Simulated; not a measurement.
# Bands by layer and vacuum level of bilayer T-YbI2, part 2 of 2

How far below the vacuum do the levels of bilayer T-YbI2 lie, and where along the normal do they sit?

DFT, PBEsol+U, plane-wave PAW, default files, scalar-relativistic (the session's first sound run).

So far, gap on the k-mesh (eV): step 2 (bands by layer) 2.88.

### Step 3. With spin–orbit coupling

This step: DFT, PBEsol+U, plane-wave PAW, default files, with spin-orbit coupling.

Spin–orbit coupling splits and shifts levels of heavy atoms, so the bands are solved again with spinors.

Contents of input.yaml:

```yaml
crystal:
  lattice:
    - [4.49569814, 0.0, 0.0]
    - [-2.24784907, 3.893388797, 0.0]
    - [0.0, 0.0, 26.2512288904]
  atoms:
    - { symbol: I, position: [0.6666666667, 0.3333333333, 0.6893720148] }
    - { symbol: Yb, position: [0.0, 0.0, 0.6238458727], spin: 1.0, spin_axis: [0, 0, 1] }
    - { symbol: I, position: [0.3333333333, 0.6666666667, 0.5586911627] }
    - { symbol: I, position: [0.6666666667, 0.3333333333, 0.4413088373] }
    - { symbol: Yb, position: [0.0, 0.0, 0.3761541273], spin: 1.0, spin_axis: [0, 0, 1] }
    - { symbol: I, position: [0.3333333333, 0.6666666667, 0.3106279852] }
magnetization:
  noncollinear: true
  spin_orbit: true
kpoints:
  mp_grid: { grid: [6, 6, 1] }
  band_path:
    path:
      - [0.3333333333333, 0.3333333333333, 0.0]
      - [0.0, 0.0, 0.0]
      - [0.5, 0.0, 0.0]
      - [0.3333333333333, 0.3333333333333, 0.0]
    npoints: 20
scf:
  occupations: { method: fermi_dirac, width: 0.02 }
  n_extra_bands: 26
hamiltonian:
  xc: pbesol
  pseudopotentials: { kind: paw_fr }
  hubbard:
    projectors: ortho-atomic
    sites: [{ species: Yb, l: f, u_eff: 6 }]
output:
  forces: true
  write_potential: true
  volumetric_format: []
  fatbands: true
```

Launch:

```
$ dft run input.yaml --threads 8 --pin off --max-ram 20480MiB --backend cpu --events-out ev --progress --plain --runs-dir out
```

Wall time 4.2 min (8 threads of AMD EPYC 7B13 (Zen 3), shared host); peak memory 10 GiB; 33 min of CPU time.

This step gave:

- free energy: -57133.5874 eV
- Fermi energy: 2.071 eV
- symmetry operations: 6
- gap on the k-mesh: 2.482 eV
- gap on the path: 2.482 eV
- least direct gap on the path: 2.565 eV
- valence top on path: 4.00e-4 eV
- ionisation potential, upper face: 5.396 eV
- upper vacuum level less the lowest empty level (Kohn–Sham affinity): 2.913 eV
- ionisation potential, lower face: 5.396 eV

Electronic bands along the path, in eV, zero at the valence-band maximum; v1 is the highest filled band, c1 the lowest empty one:

```csv
point,v4,v3,v2,v1,c1,c2,c3,c4
K,-0.17,-0.17,-0.17,-0.17,3.76,3.76,4.21,4.21
halfway,-0.10,-0.10,-0.10,-0.10,3.50,3.50,3.55,3.55
Γ,0.00,0.00,0.00,0.00,2.92,2.92,3.23,3.23
halfway,-0.08,-0.08,-0.06,-0.06,2.92,2.92,3.12,3.12
M,-0.10,-0.10,-0.08,-0.08,2.48,2.48,2.72,2.72
halfway,-0.13,-0.13,-0.13,-0.13,3.14,3.14,3.29,3.29
K,-0.17,-0.17,-0.17,-0.17,3.76,3.76,4.21,4.21
```

Of the projections kept (layer 1, layer 2, layer 3, remaining atoms, not projected), the largest for each band there; the rest of the weight can lie on other orbitals:

```csv
point,v4,v3,v2,v1,c1,c2,c3,c4
K,layer 2 0.87,remaining atoms 0.87,remaining atoms 0.86,layer 2 0.85,layer 2 0.42,layer 2 0.42,layer 2 0.44,layer 2 0.44
Γ,remaining atoms 0.50,remaining atoms 0.50,remaining atoms 0.50,remaining atoms 0.50,remaining atoms 0.48,remaining atoms 0.48,remaining atoms 0.47,remaining atoms 0.47
M,remaining atoms 0.50,remaining atoms 0.50,remaining atoms 0.50,remaining atoms 0.50,remaining atoms 0.46,remaining atoms 0.46,remaining atoms 0.47,remaining atoms 0.47
K,layer 2 0.87,remaining atoms 0.87,remaining atoms 0.86,layer 2 0.85,layer 2 0.42,layer 2 0.42,layer 2 0.44,layer 2 0.44
```

Side by side:

```csv
quantity,this run,base run,difference
"ionisation potential, upper face (eV)",5.3955,5.7999,-0.404
upper vacuum level less the lowest empty level (Kohn–Sham affinity) (eV),2.9134,2.917,-0.00360
gap on the k-mesh (eV),2.4820,2.8829,-0.401
```

One result that differs is the gap on the k-mesh, 2.48 eV against 2.88 eV.

No moment survives the cycle: this start ends non-magnetic.

### Step 4. A slab without images along the normal

This step: DFT, PBEsol+U, plane-wave PAW, default files, scalar-relativistic.

Cutting the Coulomb interaction along the normal removes the images by another route.

Contents of input.yaml:

```yaml
crystal:
  lattice:
    - [4.49569814, 0.0, 0.0]
    - [-2.24784907, 3.893388797, 0.0]
    - [0.0, 0.0, 26.2512288904]
  atoms:
    - { symbol: I, position: [0.6666666667, 0.3333333333, 0.6893720148] }
    - { symbol: Yb, position: [0.0, 0.0, 0.6238458727], spin: 1.0 }
    - { symbol: I, position: [0.3333333333, 0.6666666667, 0.5586911627] }
    - { symbol: I, position: [0.6666666667, 0.3333333333, 0.4413088373] }
    - { symbol: Yb, position: [0.0, 0.0, 0.3761541273], spin: 1.0 }
    - { symbol: I, position: [0.3333333333, 0.6666666667, 0.3106279852] }
  periodic: [true, true, false]
magnetization:
  spin_polarized: true
kpoints:
  mp_grid: { grid: [6, 6, 1] }
scf:
  occupations: { method: fermi_dirac, width: 0.02 }
  n_extra_bands: 13
hamiltonian:
  xc: pbesol
  pseudopotentials: { kind: paw }
  hubbard:
    projectors: ortho-atomic
    sites: [{ species: Yb, l: f, u_eff: 6 }]
output:
  forces: true
  write_potential: true
  volumetric_format: []
  dos:
    projected: true
    de: 0.05
    e_range: [-30, 12]
    method: { smearing: { sigma: 0.12, scheme: gaussian } }
```

Run time: 75 s. Hardware: 8 threads; peak memory 2.6 GiB; 9.1 min of CPU time.

This step gave:

```yaml
free_energy: -57090.7820 eV
fermi_energy: -4.361 eV
symmetry_operations: 12
gap_on_the_k_mesh: 2.883 eV
ionisation_potential_upper_face: 5.800 eV
upper_vacuum_level_less_the_lowest_empty_level_kohn_sham_affinity: 2.917 eV
ionisation_potential_lower_face: 5.800 eV
```

The DOS has structure finer than the step of the table below, so its rows give means over 1 eV, whole bins alone (the curve runs from -23.7 to 5.41 eV). Peaks (eV: height): total -21.8: 50.6, -11.8: 23.4, -1.8: 20.3, -0.4: 98.2; Yb 4f -0.4: 96.1; I 5p -2.9: 7.98, -1.8: 17.1, -0.2: 3.15; I 5s -11.8: 21.2; Yb 5d -1.8: 1.99, 3.1: 1.85, 3.7: 4.57, 4.6: 6.66.

* holds the states left over by the projection beside any projected weight of its own. DOS against E, zero at the valence-band maximum; means over each step; 7 of 8 lines; values in states/eV/cell:

```csv
E (eV),total,Yb 4f,I 5p,I 5s,Yb 5d,Yb 6s,Yb 6p*
-23,0,0,0,0,0,0,0
-22,11.9,0,0.0823,0.0263,0.0186,0.00502,0
-21,0.0893,0,5.8e-4,1.2e-4,1.2e-4,3.1e-5,0
-20,0,0,0,0,0,0,0
-19,0,0,0,0,0,0,0
-18,0,0,0,0,0,0,0
-17,0,0,0,0,0,0,0
-16,0,0,0,0,0,0,0
-15,0,0,0,0,0,0,0
-14,0,0,0,0,0,0,0
-13,0.00258,0,0,0.00214,0,4.3e-4,0
-12,7.93,0.00676,0.0208,7.13,0.480,0.257,0.0405
-11,0.0653,0,1.2e-4,0.0601,0.00436,2.3e-4,3.9e-4
-10,0,0,0,0,0,0,0
-9,0,0,0,0,0,0,0
-8,0,0,0,0,0,0,0
-7,0,0,0,0,0,0,0
-6,0,0,0,0,0,0,0
-5,0,0,0,0,0,0,0
-4,0.213,2.1e-4,0.151,0.00122,0.0301,0.0302,8.6e-4
-3,6.34,0.0345,5.00,0.0771,0.593,0.579,0.0540
-2,13.0,0.511,11.0,0.0389,1.22,0.0720,0.130
-1,7.77,3.95,3.54,0.0228,0.211,0.00484,0.0379
0,24.7,23.4,1.12,0.00833,0.0862,0.00913,0.0542
1,0,0,0,0,0,0,0
2,0,0,0,0,0,0,0
3,1.26,0.00128,0.0669,0.0180,0.925,0.144,0.101
4,4.44,0.00924,0.367,0.0529,3.04,0.455,0.521
```

This run's widths, added to any smearing of the DOS itself: Gaussian 0.6 eV, Lorentzian 0.05 eV plus 0.08 an eV of depth. The intensity by binding energy, zero at the valence-band maximum; values in % of the maximum within 13 eV:

```csv
binding energy (eV),21.2 eV,100 eV,150 eV,1486.7 eV,5950 eV
-1,0.799,0.656,0.645,0.676,1.05
0,17.1,49.9,49.8,50.0,51.7
1,28.3,13.6,13.2,14.2,24.9
2,90.7,4.69,3.36,6.48,40.1
3,37.5,1.42,0.917,2.47,19.1
4,4.75,0.250,0.182,0.398,2.75
5,0.959,0.101,0.0798,0.135,0.835
6,0.461,0.0718,0.0553,0.0949,0.661
7,0.276,0.0639,0.0463,0.0849,0.694
8,0.185,0.0698,0.0465,0.0922,0.875
9,0.133,0.0968,0.0595,0.125,1.33
10,0.100,0.192,0.111,0.236,2.71
11,-,0.745,0.416,0.866,10.3
12,-,1.69,0.942,2.01,24.2
13,-,0.404,0.227,0.516,6.23
14,-,0.144,0.0805,0.205,2.44
15,-,0.0893,0.0488,0.149,1.79
16,-,0.0765,0.0402,0.150,1.82
17,-,0.0830,0.0416,0.185,2.27
18,-,0.110,0.0526,0.267,3.31
19,-,0.178,0.0823,0.457,5.71
20,-,0.371,0.168,0.980,12.3
21,-,1.01,0.452,2.70,34.0
22,-,1.48,0.665,3.98,50.2
23,-,0.612,0.275,1.64,20.6
```

From the valence-band maximum. Planar mean, electrostatic potential against z:

```csv
z (Å),"planar mean, electrostatic potential (eV)"
0,5.80
2,5.80
4,5.80
6,5.73
8,0.112
10,-5.77
12,0.0605
14,0.832
16,-4.52
18,-0.216
20,5.64
22,5.80
24,5.80
26,5.80
28,5.80
30,5.80
32,5.80
34,5.80
36,5.80
38,5.80
40,5.80
42,5.80
```

Spectra as before, but with a recipe of its own (widths, and in some runs the light), which changes peak heights and what is resolved: Gaussian 0.6 eV, Lorentzian 0.05 eV plus 0.08 times the binding energy, linear light, analyser at 54.7°, emission 75° from the normal, Fermi edge at 20 K; some photon energies differ too.

The two runs compared:

```csv
quantity,this run,base run,difference
"ionisation potential, upper face (eV)",5.7998,5.7999,-1.0e-4
upper vacuum level less the lowest empty level (Kohn–Sham affinity) (eV),2.9169,2.917,-1.0e-4
gap on the k-mesh (eV),2.8829,2.8829,-2.2e-5
```

The ionisation potential, upper vacuum level less the lowest empty level (Kohn–Sham affinity) and gap on the k-mesh move by 0.00 eV at most against the base run, and the converged energy is the same to the last digits.

### Step 5. Other settings: basis.ecutwfc = "58.8 Ry" and scf.algorithm = "direct_min"

This step: DFT, PBEsol+U, plane-wave PAW, default files, scalar-relativistic; changed: basis.ecutwfc = "58.8 Ry", scf.algorithm = "direct_min".

Some settings are changed to see whether the read-outs move.

input.yaml, as its differences from that of step 4:

```diff
@@ -12,3 +12,2 @@
     - { symbol: I, position: [0.3333333333, 0.6666666667, 0.3106279852] }
-  periodic: [true, true, false]
 magnetization:
@@ -20,2 +19,3 @@
   n_extra_bands: 13
+  algorithm: direct_min
 hamiltonian:
@@ -35 +35,3 @@
     method: { smearing: { sigma: 0.12, scheme: gaussian } }
+basis:
+  ecutwfc: "58.8 Ry"
```

Elapsed: 2.9 min, on 8 threads; peak memory 4.6 GiB.

This step gave:

| Quantity | Value |
| --- | --- |
| free energy | -57090.7949 eV |
| Fermi energy | 1.862 eV |
| gap on the k-mesh | 2.888 eV |
| ionisation potential, upper face | 5.804 eV |
| ionisation potential, lower face | 5.804 eV |

The DOS has structure finer than the step of the table below, so its rows give means over 1 eV, whole bins alone (the curve runs from -23.6 to 5.37 eV). Peaks (eV: height): total -21.7: 50.9, -11.7: 22.6, -1.7: 19.8, -0.3: 90.1; Yb 4f -0.3: 87.1; I 5p -2.9: 7.81, -1.7: 16.7, -0.2: 3.33; I 5s -11.7: 20.6; Yb 5d -11.7: 1.65, -1.8: 1.96, 3.7: 4.69, 4.7: 6.32.

* holds the states left over by the projection beside any projected weight of its own. The DOS by E, zero at the valence-band maximum; means over each step; 7 of 8 lines; values in states/eV/cell:

```csv
E (eV),total,Yb 4f,I 5p,I 5s,Yb 5d,Yb 6s,Yb 6p*
-23,0,0,0,0,0,0,0
-22,11.9,0,0.0823,0.0263,0.0185,0.00502,0
-21,0.101,0,6.5e-4,1.3e-4,1.4e-4,3.5e-5,0
-20,0,0,0,0,0,0,0
-19,0,0,0,0,0,0,0
-18,0,0,0,0,0,0,0
-17,0,0,0,0,0,0,0
-16,0,0,0,0,0,0,0
-15,0,0,0,0,0,0,0
-14,0,0,0,0,0,0,0
-13,0.00354,0,0,0.00294,7.0e-6,5.8e-4,4.1e-6
-12,7.92,0.00676,0.0208,7.12,0.480,0.257,0.0405
-11,0.0734,0,1.3e-4,0.0676,0.00487,2.4e-4,4.4e-4
-10,0,0,0,0,0,0,0
-9,0,0,0,0,0,0,0
-8,0,0,0,0,0,0,0
-7,0,0,0,0,0,0,0
-6,0,0,0,0,0,0,0
-5,0,0,0,0,0,0,0
-4,0.216,2.5e-4,0.153,0.00130,0.0300,0.0305,8.8e-4
-3,6.31,0.0345,4.97,0.0769,0.590,0.578,0.0534
-2,12.9,0.512,11.0,0.0386,1.22,0.0721,0.130
-1,8.19,4.31,3.60,0.0232,0.217,0.00503,0.0389
0,24.3,23.1,1.12,0.00826,0.0856,0.00905,0.0527
1,0,0,0,0,0,0,0
2,0,0,0,0,1.5e-5,0,0
3,1.26,0.00127,0.0669,0.0180,0.924,0.144,0.101
4,4.43,0.00919,0.365,0.0523,3.03,0.450,0.518
```

The two runs compared:

```csv
quantity,this run,base run,difference
"ionisation potential, upper face (eV)",5.8044,5.7999,0.00450
upper vacuum level less the lowest empty level (Kohn–Sham affinity) (eV),2.9165,2.917,-5.0e-4
gap on the k-mesh (eV),2.8879,2.8829,0.00505
```

The ionisation potential, upper vacuum level less the lowest empty level (Kohn–Sham affinity) and gap on the k-mesh move by 0.01 eV at most against the base run, so this change doesn't matter for them.

### Step 6. Outcome

```
ionisation potential          : 5.80 eV
electron affinity (Kohn–Sham) : 2.92 eV
```

**Reading.** The valence top of bilayer T-YbI2 lies 5.80 eV below the vacuum and the lowest empty level 2.92 eV without spin–orbit coupling (5.40 and 2.91 eV with it). At 21.2 eV the valence spectrum has its highest listed peaks within 10.2 eV at 0.3 eV (Yb 4f), 1.8 eV (I 5p) and 2.9 eV (I 5p). At 1486.7 eV the valence spectrum has its highest listed peak within 13 eV at 0.4 eV (Yb 4f). The shell named is the one with most of the intensity, cross sections included, not always the one with most states there. In the main run, from 1486.7 eV towards hard X-rays the I 5s share grows by 10 points, as its cross section falls more slowly with photon energy than those of the shells it gains on. With spin-orbit coupling on, the ionisation potential moves from 5.80 to 5.40 eV. With Coulomb interaction cut along the normal, the ionisation potential stays within 0.02 eV. The structure comes from a computed Materials Project entry, not from a measurement. The in-plane lattice is the parent's, not this functional's own, and band edges are sensitive to such strain. Band theory can't give the multiplets or the screened and unscreened peaks that open f shells show in photoemission, so the f part is a rough guide. The affinity uses the Kohn–Sham gap, which is too small, so the true affinity is lower and the true ionisation potential usually higher.

[Logs are printed without paths, hosts, clocks, repeated set-up lines and the standing remarks that a program may print on its own settings, such as how far it seeks lower states.]

[Hosts, paths, dates, database ids (printed as entryN), source tags and the programs' standing remarks are cut or masked in the printed files.]

[Maps of the electrostatic potential energy from the program leave out the sawtooth potential of an applied field or a dipole correction, so their vacuum need not be flat; work functions include it.]
